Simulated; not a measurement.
# H_i (bond centre, by I) (0) in a 54-atom cell of NaI (Fm-3m), part 2 of 2

One charge state (0) of a hydrogen interstitial in NaI (Fm-3m), run in a cell of 54 host atoms with 1 H put in.

Plane-wave PAW DFT, PBEsol; relaxation and single points of a defect supercell.

So far: The starting structure; Geometry, PBEsol.

**3. Single point on the relaxed structure**

Level of this step: plane-wave PAW DFT, PBEsol; single point of a neutral defect supercell on the structure relaxed with PBEsol; PAW set soft_1.

The relaxed structure is kept and the sampling changed to a 2×2×2 shifted mesh. This run also reports how far each state near the gap is spread, and the spin density at the nuclei.

The sampling is now a 2×2×2 shifted mesh.

q0_M1.point/input.yaml reads:

```yaml
crystal:
  checkpoint: "../q0_M1.relax.run"
  host: checkpoint
basis:
  ecutwfc: 420
  xc_grid: 2
hamiltonian:
  xc: pbesol
  pseudopotentials: { kind: paw, paw: { folder: soft_1 }, xc_functional: pbe }
kpoints:
  mp_grid: { grid: [2, 2, 2], shift: [0.5, 0.5, 0.5] }
magnetization:
  spin_polarized: true
  initial_magnetization: 1
  spin_locking: { lock_magnetization: hard }
scf:
  occupations: { method: fermi_dirac, width: 0.01 }
  max_iter: 80
output:
  forces: true
  eigenvalues: true
  charged_corrections:
    epsilon: 3.48
    static_epsilon: 7.34
    defect_position: [0.41715, 0.58285, 0.58285]
  eigenstates: { localisation: true }
  populations: true
  efg: {}
  band_densities: [{ bands: [v1, v1] }, { bands: [c1, c1] }]
  write_density: true
  write_potential: true
  volumetric_format: npy
  elf: true
checkpoint:
  read: "../q0_M1.relax.run"
  write: "../q0_M1.point.run"
  compress: false
  write_wavefunctions: false
  write_every: 100000
```

Command:

```console
dft run input.yaml --threads 4 --pin off --max-ram 15073MiB --backend cpu --events-out ev --progress --plain --runs-dir out
```

Numbers of over 12 decimals in the logs are rounded to 6 here.

Log:

```text
[...]
crystal.checkpoint: the structure is that of <dir>, a `relax` run, at its step 18: its result, under pbesol at a charge of 0 e; 55 atoms read, 0 with a starting moment; crystal.structure_sha256 for this input is
I: output.efg is read without spin–orbit coupling, which moves field gradients at and beside such atoms by some per cent and up to a factor of two; PAW files take it under magnetization.noncollinear and magnetization.spin_orbit
[...]
Crystal: 55 atoms, lattice volume = 1771.634 Å³
Basis set: ecut = 420 eV, 34621 PW (Γ), exchange–correlation on 192×192×192 points (8 copies of the dense FFT grid, shifted against one another)
Bands: 423, of which v1, the nominal top of the filled ones, is band 352 counted from 1 (351 counted from 0)
Symmetry: 1 space group operations
[...]
k-points: 4 of 8 (time reversal used)
[...]
Stability of the state it starts from, as read at its close in the collinear treatment: not read negative (Ritz values of 1 − χ₀K, real part plus size of imaginary part, from 0.91 to 0.97, by its mixing steps under no symmetry); [...]
Starting moments: Σ|m| = 1 μB on 55 of 55 sites; this step starts from the density that it was given
[...]
iter 1 solved again at ethr=1.21e-6 eV; its pass at ethr=3.10e-3 eV (dr2=8.49e-3 eV) is discarded
[...]
SCF iter   7: F=-240604.503008 eV  HF=-240604.503008 eV  |F-HF|=6.98e-10  |Δ(HF+E_count)|=   4.10e-8  Δρ=1.46e-7 (↑1.40e-7 ↓1.46e-7)  dr2=2.53e-9  dr2_m=3.54e-11  M=1.000 μB ∫|m|=1.072 μB  ethr=6.51e-12  ⟨swp⟩=7.9  Hψ=17106  notcnv=0
SCF 1 converged in 7 iterations: F = -240604.503008 eV  dr2 = 2.53e-9
[...]
SCF converged after 7 iterations
[...]
Magnetization: 1.0000 μB (352.0000 up, 351.0000 down)
Absolute magnetization: 1.0637 μB (∫|ρ↑−ρ↓|, with the PAW one-centre terms)
[...]
Per-site moments (μB) at R_I (Å): [(-1.7254056482048403e-6, 1.319702), (-6.340231659918846e-5, 1.320599), (-3.0418712019624595e-7, 1.320599), [... 52 left out ...]
Free energy (F): -240604.503008 eV
[...]
Internal energy: -240604.503008 eV  (E = F + TS)
E sigma→0 (E₀):  -240604.503008 eV
Fermi energy:    5.006932 (↑ 5.746501, ↓ 4.482543) eV
[...]
--- Forces (eV/Å), atoms counted from 1 ---
  atom   1  Na    -0.00095299    -0.00016281    -0.00091825
  atom   2  I     -0.00010619    -0.00091491    -0.00260119
  [... 9 atoms left out ...]
  atom  12  I      0.00774574    -0.01158102    -0.01308478
  [... 3 atoms left out ...]
  atom  16  I      0.00035614    -0.00641901    -0.00042522
  [... 11 atoms left out ...]
  atom  28  I     -0.01506116    -0.01085834     0.00427664
  atom  29  Na     0.00099006     0.00055265     0.00328055
  atom  30  I      0.00868350     0.00930629     0.00643261
  [... 2 atoms left out ...]
  atom  33  Na     0.00186215     0.00143805    -0.00215116
  atom  34  I      0.00115655     0.00053050     0.00245280
  atom  35  Na     0.00035720     0.00275605    -0.00103607
  [... 11 atoms left out ...]
  atom  47  Na     0.00343132    -0.00329730    -0.00085411
  [... 7 atoms left out ...]
  atom  55  H      0.00569149     0.00488336     0.00688668
  max |Σ_I F_I| component: 2.89e-6 eV/Å
--- PAW observables at the nuclei: V_zz in 10²¹ V/m², potentials from the cell's mean, atoms counted from 1 ---
  [... 22 lines on atoms farther from the defect left out ...]
  atom  12  I  V_zz =    +5.289281   η = 0.0024   by run symmetry: allowed
            electrostatic potential = -8885.702755 V   contact ρ = 1713239.638694 e/Å³   contact ρ_s (e/Å³): all electrons +1.451516, valence +1.447127
  [... 6 lines on atoms farther from the defect left out ...]
  atom  16  I  V_zz =    +0.303125   η = 0.5745   by run symmetry: allowed
[...]
atom  28  I  V_zz =    +5.236224   η = 0.0049   by run symmetry: allowed
[...]
atom  29  Na V_zz =    -0.089434   η = 0.0262   by run symmetry: allowed
[...]
atom  30  I  V_zz =    +4.258790   η = 0.0025   by run symmetry: allowed
[...]
atom  33  Na V_zz =    -0.018627   η = 0.2906   by run symmetry: allowed
[...]
atom  34  I  V_zz =    +0.284684   η = 0.6057   by run symmetry: allowed
[...]
atom  35  Na V_zz =    -0.063174   η = 0.0832   by run symmetry: allowed
[...]
atom  47  Na V_zz =    -0.064650   η = 0.0696   by run symmetry: allowed
[...]
atom  55  H  V_zz =    +0.013448   η = 0.1655   by run symmetry: allowed
[...]
--- Band table (eV; the first three rows and the last of 8) ---
[...]
[... further k-points left out ...]
--- Löwdin populations: 55 sites ---
  site symbol       q [e]    m [muB]
     0     Na      8.3885     0.0001
     1      I     17.5679    -0.0001
  [... 9 atoms left out ...]
    11      I     17.5239     0.0672
  [... 3 atoms left out ...]
    15      I     17.5680    -0.0001
  [... 11 atoms left out ...]
    27      I     17.5244     0.0668
    28     Na      8.3808    -0.0026
    29      I     17.5313     0.0566
  [... 2 atoms left out ...]
    32     Na      8.3895     0.0009
    33      I     17.5680    -0.0001
    34     Na      8.3816    -0.0024
  [... 11 atoms left out ...]
    46     Na      8.3815    -0.0024
  [... 7 atoms left out ...]
    54      H      1.1836     0.7029
  spilling = 0.001686 (of n_electrons = 703.000000)
--- Band densities, each state counted as filled ---
  window                                       electrons  max residual (eV)  cut levels
  bands: [v1, v1]                    1.000000 + 1.000000             3.8e-4           0
  bands: [c1, c1]                    1.000000 + 1.000000             4.0e-4           0
```

The job ended after 9.9 min (4 threads of Arm Neoverse V1, shared host; peak memory 12 GiB; 37 min of CPU time).

Under PBEsol at a 2×2×2 shifted mesh the largest force component on this structure is 0.02 eV/Å.

From eigenstates.tsv, first k-point; energies on the run's zero. The participation number counts the atoms that a state is spread over, of 55; bands count from 0.

| spin | band | energy (eV) | occupation | participation | largest share on | share |
| --- | --- | --- | --- | --- | --- | --- |
| down | 345 | 3.032 | 1.00 | 26.8 | I4 | 0.08 |
| down | 346 | 3.037 | 1.00 | 26.9 | I18 | 0.05 |
| down | 347 | 3.113 | 1.00 | 31.9 | I26 | 0.04 |
| down | 348 | 3.113 | 1.00 | 31.9 | I2 | 0.04 |
| down | 349 | 3.251 | 1.00 | 31.8 | I18 | 0.04 |
| down | 350 | 3.251 | 1.00 | 31.8 | I4 | 0.04 |
| down | 351 | 5.707 | 0.00 | 3.2 | H55 | 0.53 |
| down | 352 | 7.214 | 0.00 | 52.8 | Na39 | 0.03 |
| down | 353 | 8.167 | 0.00 | 48.4 | Na49 | 0.03 |
| down | 354 | 8.209 | 0.00 | 36.7 | Na19 | 0.06 |
| down | 355 | 8.209 | 0.00 | 36.5 | Na7 | 0.06 |
| up | 346 | 3.034 | 1.00 | 26.5 | I18 | 0.05 |
| up | 347 | 3.108 | 1.00 | 31.4 | I54 | 0.04 |
| up | 348 | 3.108 | 1.00 | 31.3 | I2 | 0.04 |
| up | 349 | 3.245 | 1.00 | 31.4 | I18 | 0.04 |
| up | 350 | 3.245 | 1.00 | 31.4 | I34 | 0.04 |
| up | 351 | 4.193 | 1.00 | 4.6 | H55 | 0.40 |
| up | 352 | 7.187 | 0.00 | 52.5 | Na39 | 0.02 |
| up | 353 | 8.162 | 0.00 | 48.2 | Na29 | 0.04 |
| up | 354 | 8.199 | 0.00 | 38.2 | Na25 | 0.05 |
| up | 355 | 8.200 | 0.00 | 38.0 | Na35 | 0.06 |
| up | 356 | 8.201 | 0.00 | 37.9 | Na3 | 0.07 |

Under PBEsol at the first k-point of a 2×2×2 shifted mesh, the highest filled state is spin up, spread over 5 of 55 atoms, and the lowest empty one, 1.51 eV above it, is spin down, spread over 3 of 55 atoms.

Valence electrons by atom (Löwdin), nearest atoms first, with the excess over far atoms of the same element, which can also hold differences between inequivalent host sites (the log counts sites from 0):

```csv
atom,distance from the centre (Å),electrons,excess
Na35,1.57,8.382,-0.007
I28,1.63,17.524,-0.043
H55,2.22,1.184,-
Na29,3.49,8.381,-0.008
Na47,3.50,8.382,-0.007
I16,3.60,17.568,0.000
I34,3.60,17.568,0.000
I30,3.61,17.531,-0.036
```

The largest moments in the atoms' spheres: H55 0.59, I24 0.05, I12 0.05, I28 0.05, I30 0.04, I54 0.00 μB.

Isotropic hyperfine couplings from the contact spin densities (Fermi contact term with core polarisation, no dipolar part), the largest:

```
atom  isotope  distance from the centre (Å)  contact spin density (e/Å³)  A (MHz)
 H55       1H                          2.22                         1.62   1073.6
 I24     127I                          4.83                         1.48    197.1
 I12     127I                          3.62                         1.45    193.7
 I28     127I                          1.63                         1.43    191.2
 I30     127I                          3.61                         1.18    157.4
 I54     127I                          6.61                       0.0859     11.5
 I32     127I                          4.84                       0.0855     11.4
 I44     127I                          5.78                       0.0845     11.3
 I36     127I                          6.61                       0.0732      9.8
 I48     127I                          7.32                       0.0726      9.7
```

Spin density in the bc plane at fractional x = 0.417, through the centre, with atoms of H within 0.45 Å of it.

Ten even steps from '0' (0.00 e/Å³) to '9' (0.53 e/Å³), each cell a mean:
```
00000000000000000000000000000000000000
00000000000000000000000000000000000000
00000000000000000000000000000000000000
00000000000000000000000000000000000000
00000000000000121000000000000000000000
00000000000001498300000000000000000000
00000000000000159510000000000000000000
00000000000000001110000000000000000000
00000000000000000000000000000000000000
00000000000000000000000000000000000000
00000000000000000000000000000000000000
00000000000000000000000000000000000000
00000000000000000000000000000000000000
00000000000000000000000000000000000000
00000000000000000000000000000000000000
00000000000000000000000000000000000000
00000000000000000000000000000000000000
00000000000000000000000000000000000000
00000000000000000000000000000000000000
00000000000000000000000000000000000000
00000000000000000000000000000000000000
00000000000000000000000000000000000000
00000000000000000000000000000000000000
00000000000000000000000000000000000000
```
Columns run along b (13.6 Å), rows up along c (13.6 Å). Atoms in or near the plane, at fractional coordinates: H at (0.42, 0.75).

Electrostatic potential energy in the bc plane at fractional x = 0.417, through the centre, with atoms of H within 0.45 Å of it. With pseudopotentials it is smooth inside the atoms' cores, unlike the true potential.

Ten even steps from '0' (-13 eV) to '9' (9 eV), each cell a mean:
```
78899999987667899999988767789999998776
78888767888777788876788877788877788887
88887411478888888751147888888862126888
99998620057999999862004799999974001689
99999975467999889997545799999998634689
99999999888999612799888899999999988889
99999999988899841489988889999999998888
89999999887778998899987778899999998777
78899999987667899999987666789999998766
77888767888777888877888877788876788887
88888511368888888752357888888862026888
99998720037899999861015899999974001689
99999975347899999987435799999998644689
99999999888999999999887899999999988889
99999999988899999999988889999999998888
89999999887778999999988778899999998777
78899999987667899999988767789999998766
77888777888777888877788877788877788877
88888511378888888740147888888862126888
99998620037899999861004899999974001689
99999975347899999987435799999998644689
99999998888999999999888899999999988889
99999999988899999999988889999999998889
89999999887778999999988778899999998777
```
Columns run along b (13.6 Å; values clipped at the 3rd and 97th percentile), rows up along c (13.6 Å). Atoms in or near the plane, at fractional coordinates: H at (0.42, 0.75).

Valence density in the bc plane at fractional x = 0.417, through the centre, with atoms of H within 0.45 Å of it. It is the smooth field of the valence electrons, not physical close to the nuclei.

Ten even steps from '0' (0.14 × 1e-1 e/Å³) to '9' (7.65 × 1e-1 e/Å³), each cell a mean:
```
00001110000110000111000011000111100011
00012443210010001234321000001234421000
00013577631000001357763100000247874210
00001478853100000247885310000136897420
00000134553111221113555310000012466421
00000001221111498311122110000000122211
00000000000000159520000000000000000000
00000000000100011210000100000000000000
10001110000111000111000111000111100011
00012343210000001233210000001234421000
00012578642000001357652100001247874210
00001479973100000247985210000136997420
00000135664200000013565310000012466421
00000001222100000001122210000000122210
00000000000000000000000000000000000000
00000000000000000000000000000000000000
10001110000110000111000011000111100011
00012343210000001244321000001234321000
00012578641000001368853100001247874210
00001479973100000248985310000135897420
00000135664200000013565310000012466421
00000001222100000001122210000000122210
00000000000000000000000000000000000000
00000000000000000000000000000000000000
```
Columns run along b (13.6 Å), rows up along c (13.6 Å). Atoms in or near the plane, at fractional coordinates: H at (0.42, 0.75).

From the caveats of place-levels on the PBEsol run of this state at a 2×2×2 shifted mesh, each cut to its opening words:

- charge 0 (1 μB): its alignment with the host at atomic sites is doubtful: the cell is too small to show whether the defect's potential has decayed: take a larger one

**4. Summary of results**

```yaml
charge: 0
total_moment: 1.00 μB, locked in the input
energy_gained_in_the_first_finished_relaxation_of_this_state_as_set_up: 1.56 eV, from the start as set up
largest_displacement_from_the_places_given_at_the_start: 2.23 Å
neighbours_of_h55: Na 2.65, Na 2.72, Na 2.73, Na 2.73, I 2.83, I 2.84, I 2.84 Å
highest_filled_state_at_the_first_k_point: spin up, spread over 5 of 55 atoms
lowest_empty_state_at_the_first_k_point: 1.51 eV above it, spin down, spread over 3 of 55 atoms
largest_moment_in_an_atom_s_sphere: 0.59 μB on H55
largest_contact_hyperfine_coupling: 1074 MHz (1H, H55)
```

**Reading.** At charge 0 the cell relaxes by 1.56 eV from its start (a figure that depends in part on that start) in its first finished relaxation; after the last one (PBEsol) atoms stand up to 2.23 Å from the places given at the start; at the first k-point the highest filled state is spread over 5 of 55 atoms and the lowest empty one lies 1.51 eV above it. place-levels (PBEsol) holds charge 0 at 1 μB, and puts (+1/0) at 2.23 eV (no change of the lowest state) and (0/−1) at 2.04 eV (no change of the lowest state) above the valence top, with a gap of 3.59 eV. The energy fell by 1.560 eV from the randomly displaced start; against the sites as typed, H55 ends farthest off, by 2.23 Å, once the mean shift is taken out. H55 ends 2.22 Å from where it was put, so the defect's name tells the start alone. Limits: PBEsol makes the gap too small and tends to spread out bound carriers; spin–orbit coupling, which can matter with heavy atoms, is left out.

[Logs are printed without paths, hosts, clocks, repeated set-up lines and the standing remarks that a program may print on its own settings, such as how far it seeks lower states.]

[Hosts, paths, dates, database ids (printed as entryN), source tags and the programs' standing remarks are cut or masked in the printed files.]

[A defect's name tells the site on which it was built; relaxed atoms can leave that site.]

[For some hosts the program warned that the k-mesh of the response run may be too coarse for force constants and the static dielectric constant; such warnings are not shown here.]
